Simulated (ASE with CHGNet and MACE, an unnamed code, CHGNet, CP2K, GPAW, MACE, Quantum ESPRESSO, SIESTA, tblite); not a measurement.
# Running I-4 (COD entry) Al2CdS4, size series (56 atoms) with machine-learned potentials

Aim: run I-4 (COD entry) Al2CdS4, size series (56 atoms) in machine-learned potentials and see how near its forces come to a plane-wave reference.

Method: the method is named at each step, in ASE with CHGNet and MACE.

### 1. Starting point

The cell holds 56 atoms: 16 Al, 8 Cd and 32 S. Cell: a = 11.128 Å, b = 11.128 Å, c = 10.320 Å, α = 90.0°, β = 90.0°, γ = 90.0°. It derives from Al2CdS4 (I-4 (measured, COD)), repeated 2×2×1. I-4 (COD entry) Al2CdS4 (cell 5.564, 5.564, 10.32, 90, 90, 90), 2 x 2 x 1 conventional cells; every coordinate displaced by a Gaussian of 0.08 Å. Then every atom was moved at random, 0.03 Å r.m.s. a Cartesian component.

The yardstick, on the same geometry:

```
method                                           : Kohn-Sham DFT, PBE, SSSP efficiency 1.3.0 pseudopotentials, plane waves (Quantum ESPRESSO 7.5); sssp-pbe-1.3.0-efficiency, cutoffs 45/360 Ry, Γ point
r.m.s. force component                           : 1.267 eV/Å
longest force                                    : 4.471 eV/Å
pressure                                         : 1.073 GPa
gap (highest filled to lowest empty level) : 2.17 eV
time                                             : 2.4 min on 4 MPI ranks of Arm Neoverse V2, shared host
CPU time                                         : 9.5 min
```

### 2. CHGNet 0.3.0 potential

Method: machine-learned interatomic potential CHGNet 0.3.0, trained on PBE(+U) plane-wave data.

run.py

```python
import numpy as np
from ase.io import read
import mlip  # loads the published weights by name

atoms = read("structure.xyz")
atoms.calc = mlip.calc("chgnet-0.3.0")
energy = atoms.get_potential_energy()
forces = atoms.get_forces()
print(f"energy {energy:.6f} eV")
print("forces (eV/A)")
for i, (a, f) in enumerate(zip(atoms, forces)):
    print(f"{i:4d} {a.symbol:2s} {f[0]:10.5f} {f[1]:10.5f} {f[2]:10.5f}")
stress = -atoms.get_stress(voigt=False) * 160.21766
print("stress (GPa, compression positive)")
for row in stress:
    print(" ".join(f"{x:10.4f}" for x in row))
```

structure.xyz

```xyz
56
Lattice="11.12800 0.00000 0.00000 0.00000 11.12800 0.00000 0.00000 0.00000 10.32000" Properties=species:S:1:pos:R:3 pbc="T T T"
Al 0.09704 2.78990 2.60931
Al 2.74472 0.00445 7.71926
Al 0.12908 0.07767 10.23610
Al 2.75106 2.84365 5.03998
Cd 2.79279 2.81928 10.26396
Cd 11.12121 11.06702 5.18745
S 1.55247 1.29775 1.29960
S 4.24533 4.30954 1.25894
S 1.37642 4.28383 8.93093
S 4.04603 1.40591 8.97572
S 4.03546 4.11291 6.38261
S 1.27961 1.49594 6.29345
S 4.17556 1.43829 3.83563
S 1.44775 4.13294 3.73336
Al 0.01758 8.37304 2.59496
Al 2.68196 5.43024 7.78737
Al 0.06298 5.57691 0.12745
Al 2.90808 8.54953 5.13957
Cd 2.85978 8.35713 0.11703
Cd 11.10997 5.48176 5.22223
S 1.43996 6.85819 1.31446
S 4.10979 9.77862 1.48835
S 1.41570 9.66489 8.86116
S 4.12849 7.00585 8.95023
S 4.16098 9.79053 6.65207
S 1.36385 6.92607 6.57436
S 4.07674 6.92418 3.84585
S 1.40914 9.67502 3.68713
Al 5.53896 2.71768 2.56473
Al 8.61051 10.90399 7.81389
Al 5.60540 0.09937 10.31257
Al 8.49589 2.71390 5.04080
Cd 8.38183 2.77933 0.00031
Cd 5.45328 0.08435 5.05525
S 7.03512 1.50540 1.33242
S 9.72242 4.24722 1.37225
S 6.94131 4.07863 9.05487
S 9.71141 1.33391 8.96983
S 9.64408 4.13617 6.48643
S 6.91294 1.53544 6.44030
S 9.54415 1.39345 3.89281
S 7.09966 4.22608 3.60674
Al 5.57257 8.27400 2.44501
Al 8.38384 5.59994 7.62679
Al 5.53907 5.61975 0.02291
Al 8.39318 8.41266 5.08229
Cd 8.32308 8.46351 0.03406
Cd 5.48978 5.56378 5.24968
S 6.78875 6.85396 1.33293
S 9.78329 9.79876 1.38247
S 6.86141 9.78441 8.93908
S 9.86575 6.97670 8.99966
S 9.80099 9.51155 6.42048
S 6.95200 7.07407 6.40480
S 9.62694 6.88100 3.71272
S 7.02600 9.70417 3.83264
```

The run is started by

```bash
OMP_NUM_THREADS=1 python run.py > output.txt
```

Log:

```text
CHGNet v0.3.0 initialized with 412,525 parameters
CHGNet will run on cpu
energy -262.076294 eV
forces (eV/A)
   0 Al   -1.01687   -0.78954   -0.68877
   1 Al   -0.83731    0.57809   -0.12354
   2 Al   -0.14776   -0.59217    0.12034
   3 Al   -0.12010   -0.58230    0.19872
   4 Cd   -0.56305    1.38479    0.91348
   5 Cd   -0.38312   -0.53432   -1.17006
   6 S    -1.88677   -0.51655    0.95753
   7 S     0.57015   -0.40164    1.02229
   8 S    -2.20921   -0.47605    1.07065
   9 S     2.04985   -2.24853   -1.22385
  10 S    -1.18576   -0.77706    1.19622
  11 S     2.27697    1.08162    1.55218
  12 S    -2.51050    2.52257   -2.07023
  13 S     0.52868   -0.13377   -0.22379
  14 Al   -0.59544   -1.19023   -0.57200
  15 Al    1.69203    2.12294   -1.37821
  16 Al   -0.64825   -0.07515   -0.64823
  17 Al   -0.57088   -1.15633    0.21678
  18 Cd   -0.60490    0.17774   -0.65472
  19 Cd    0.19291    0.63937   -0.70746
  20 S    -1.31311   -0.18569    1.19671
  21 S     2.02876    1.38526    0.33304
  22 S    -0.81648    1.40944    0.19574
  23 S     0.92713   -2.09489   -0.70008
[...]
48 S     0.63121    0.06560    0.04125
  49 S     1.42445    0.87726    0.11704
  50 S    -0.35977    0.92974   -0.24225
  51 S    -0.17802   -1.23153   -0.11043
  52 S    -0.75588   -0.41395    1.05260
  53 S     1.58255    0.40601    0.81190
  54 S     0.13093    1.49445   -0.00244
  55 S    -0.17575   -1.01088   -0.81380
stress (GPa, compression positive)
    1.0128     0.5829    -0.1619
    0.5829     1.2266     0.6674
   -0.1619     0.6674     1.6935
```

Banners, paths, timers and routine set-up lines are dropped from the logs unmarked, and long logs keep their key lines alone; longer cuts are marked.

Compared with the plane-wave run:

```
r.m.s. force component                  : 1.153 eV/Å
r.m.s. difference of force components   : 191.8 meV/Å
longest difference of force vectors     : 518.8 meV/Å
force difference over r.m.s. force      : 15.14 %
slope of forces against the reference's : 0.9031
correlation of force components         : 0.9918
pressure                                : 1.311 GPa
pressure difference                     : 0.2383 GPa
```

Length of the force difference by element (eV/Å):

```
element  atoms  mean  most
     Al     16  0.29  0.50
     Cd      8  0.25  0.46
      S     32  0.33  0.52
```

Local excerpt of 9 atoms (numbers count through the whole input) about S39, picked at random; x, y, z are measured from there.

```
atom      x      y      z  distance (Å)  bonds     Fx     Fy  Fz (eV/Å)
 S39   0.00   0.00   0.00          0.00      3  -0.92  -1.06       0.51
Al44  -1.26   1.46   1.14          2.24      4  -0.64   0.26       0.87
Al32  -1.15  -1.42  -1.45          2.33      4  -2.86   2.22       1.78
Cd20   1.47   1.35  -1.26          2.36      4   0.19   0.64      -0.71
 S37  -2.70  -0.06   2.57          3.73      3  -1.24   2.79      -1.41
 S38   0.07  -2.80   2.48          3.74      3   1.64  -1.31      -0.53
  S9   2.86   0.15   2.44          3.77      3  -2.21  -0.48       1.07
 S40  -2.73  -2.60  -0.05          3.77      3   2.25  -0.39       0.52
 S41  -0.10  -2.74  -2.59          3.78      3   2.02  -0.88      -2.47
```

Atoms are counted from 1 here, from 0 in the log.

Forces lie 15 % from the reference's.

### 3. MACE MPA-0 medium potential

Method: machine-learned interatomic potential MACE MPA-0 medium, trained on PBE(+U) plane-wave data.

Changes to run.py since step 2:

```diff
@@ -5,3 +5,3 @@
 atoms = read("structure.xyz")
-atoms.calc = mlip.calc("chgnet-0.3.0")
+atoms.calc = mlip.calc("mace-mpa-0-medium")
 energy = atoms.get_potential_energy()
```

structure.xyz is that of step 2.

Log:

```text
energy -243.915440 eV
forces (eV/A)
   0 Al   -1.14359   -0.65819   -0.71234
   1 Al   -0.80107    0.62230    0.03553
   2 Al   -0.18085   -0.90664    0.13772
   3 Al   -0.06787   -0.62690    0.34482
   4 Cd   -0.36015    1.50037    0.67776
   5 Cd   -0.40925   -0.39630   -1.11449
   6 S    -2.36968   -0.52382    1.24412
   7 S     0.48456   -0.55085    1.27618
   8 S    -2.37641   -0.61887    1.10126
   9 S     2.20454   -2.33404   -1.29426
  10 S    -1.32633   -0.99789    1.46865
  11 S     2.64166    1.01855    1.73891
  12 S    -2.42924    2.48779   -2.12343
  13 S     0.57602   -0.40657   -0.53118
  14 Al   -0.79379   -1.54321   -0.57179
  15 Al    1.67240    2.49205   -1.56096
  16 Al   -0.79362    0.09783   -0.89208
  17 Al   -0.57037   -1.60360    0.15396
  18 Cd   -0.57134    0.03467   -0.64427
  19 Cd    0.20699    0.79181   -0.60563
  20 S    -1.59478   -0.19799    1.46327
  21 S     2.44281    1.61215    0.36655
  22 S    -1.12485    1.84237    0.08482
  23 S     1.17435   -2.47216   -0.90997
[...]
48 S     0.73103    0.11918    0.15169
  49 S     1.86693    1.13828    0.32839
  50 S    -0.38270    1.18500   -0.50837
  51 S    -0.23674   -1.45336   -0.32271
  52 S    -0.87346   -0.31441    1.49028
  53 S     1.96041    0.40538    1.12835
  54 S     0.10891    1.89011   -0.17512
  55 S    -0.21653   -1.03320   -1.06125
stress (GPa, compression positive)
    0.6749     0.6753    -0.1730
    0.6753     0.8739     0.6118
   -0.1730     0.6118     1.8106
```

Numbers from this run, and their distance from the reference:

```
r.m.s. force component                  : 1.298 eV/Å
r.m.s. difference of force components   : 51.76 meV/Å
longest difference of force vectors     : 170.2 meV/Å
force difference over r.m.s. force      : 4.086 %
slope of forces against the reference's : 1.024
correlation of force components         : 0.9995
pressure                                : 1.12 GPa
pressure difference                     : 0.0471 GPa
```

Against the first run (15 %), the force difference from the reference is 4.1 %.

### 4. MACE MP-0b3 medium potential

Method: machine-learned interatomic potential MACE MP-0b3 medium, trained on PBE(+U) plane-wave data.

Changes to run.py since step 3:

```diff
@@ -5,3 +5,3 @@
 atoms = read("structure.xyz")
-atoms.calc = mlip.calc("mace-mpa-0-medium")
+atoms.calc = mlip.calc("mace-mp-0b3-medium")
 energy = atoms.get_potential_energy()
```

structure.xyz is that of step 3.

Log:

```text
energy -244.117150 eV
forces (eV/A)
   0 Al   -1.16100   -0.65854   -0.72031
   1 Al   -0.69355    0.66570    0.05018
   2 Al   -0.18735   -0.92669    0.18279
   3 Al   -0.06695   -0.65984    0.36607
   4 Cd   -0.37523    1.36699    0.66196
   5 Cd   -0.35785   -0.37786   -1.07557
   6 S    -2.29330   -0.48277    1.23367
   7 S     0.45249   -0.52161    1.31838
   8 S    -2.32631   -0.59918    1.04936
   9 S     2.10843   -2.31526   -1.31028
  10 S    -1.34361   -0.94717    1.46837
  11 S     2.54927    0.98587    1.70728
  12 S    -2.42937    2.43539   -2.09395
  13 S     0.58040   -0.34431   -0.49765
  14 Al   -0.72838   -1.45776   -0.58725
  15 Al    1.65615    2.36421   -1.46810
  16 Al   -0.74196    0.05823   -0.83284
  17 Al   -0.59618   -1.55187    0.15302
  18 Cd   -0.54268    0.09164   -0.63817
  19 Cd    0.24639    0.79414   -0.61505
  20 S    -1.57237   -0.18565    1.52819
  21 S     2.32000    1.50473    0.39187
  22 S    -1.11201    1.78302    0.05885
  23 S     1.21448   -2.35996   -0.92015
[...]
48 S     0.77151    0.11170    0.20572
  49 S     1.82420    1.12060    0.29101
  50 S    -0.32033    1.09818   -0.48459
  51 S    -0.23753   -1.39638   -0.40557
  52 S    -0.87941   -0.36098    1.47159
  53 S     1.87207    0.46921    1.13045
  54 S     0.07332    1.76193   -0.18667
  55 S    -0.22563   -1.11653   -1.09361
stress (GPa, compression positive)
    0.3495     0.6450    -0.0849
    0.6450     0.5633     0.6401
   -0.0849     0.6401     1.4614
```

Compared with the plane-wave run:

```
r.m.s. force component                  : 1.271 eV/Å
r.m.s. difference of force components   : 50.98 meV/Å
longest difference of force vectors     : 211.4 meV/Å
force difference over r.m.s. force      : 4.025 %
slope of forces against the reference's : 1.003
correlation of force components         : 0.9992
pressure                                : 0.7914 GPa
pressure difference                     : -0.2813 GPa
```

Against the first run (15 %), the force difference from the reference is 4.0 %.

### 5. Side by side

Differences are against the plane-wave reference, forces as r.m.s. over components; share is that over the reference's r.m.s. force, slope the least-squares factor from reference forces to these. Total energies of different programs have different zeros and aren't compared.

```csv
run,"Δ force, r.m.s. (meV/Å)",share (%),slope,Δ pressure (GPa),cores,CPU time,memory (GiB)
reference,-,-,-,-,4,9.5 min,3.1
CHGNet 0.3.0 potential,192,15.1,0.903,0.238,1,-,-
MACE MPA-0 medium potential,51.8,4.09,1.024,0.0471,1,-,-
MACE MP-0b3 medium potential,51.0,4.02,1.003,-0.281,1,-,-
```

CPU time is summed over cores on a shared host, where runs went side by side, so it is rough. Memory under MPI is the largest rank's times the ranks.

### 6. Results

```
nearest in forces : MACE MP-0b3 medium potential, 4.0 %
```

In words: Machine-learned potentials differ by 4.0 % (MACE MP-0b3 medium potential) to 15 % (CHGNet 0.3.0 potential); they were trained on other programs' data. The reference's pressure holds the uncorrected Pulay stress of its 45 Ry basis, so small pressure differences, and their order, may be the reference's own error. Machine-learned potentials mimic data converged in k, so the reference's own k-point error enters their differences. The electronic-structure runs sample only Γ, in a cell whose shortest periodic width is 10 Å.

[Also dropped from logs without a mark: logging warnings of Python, and SIESTA's first energy breakdown and zero terms.]

[Logs are printed without paths, hosts, clocks, repeated set-up lines and the standing remarks that a program may print on its own settings, such as how far it seeks lower states.]

[Hosts, paths, dates, database ids (printed as entryN), source tags and the programs' standing remarks are cut or masked in the printed files.]
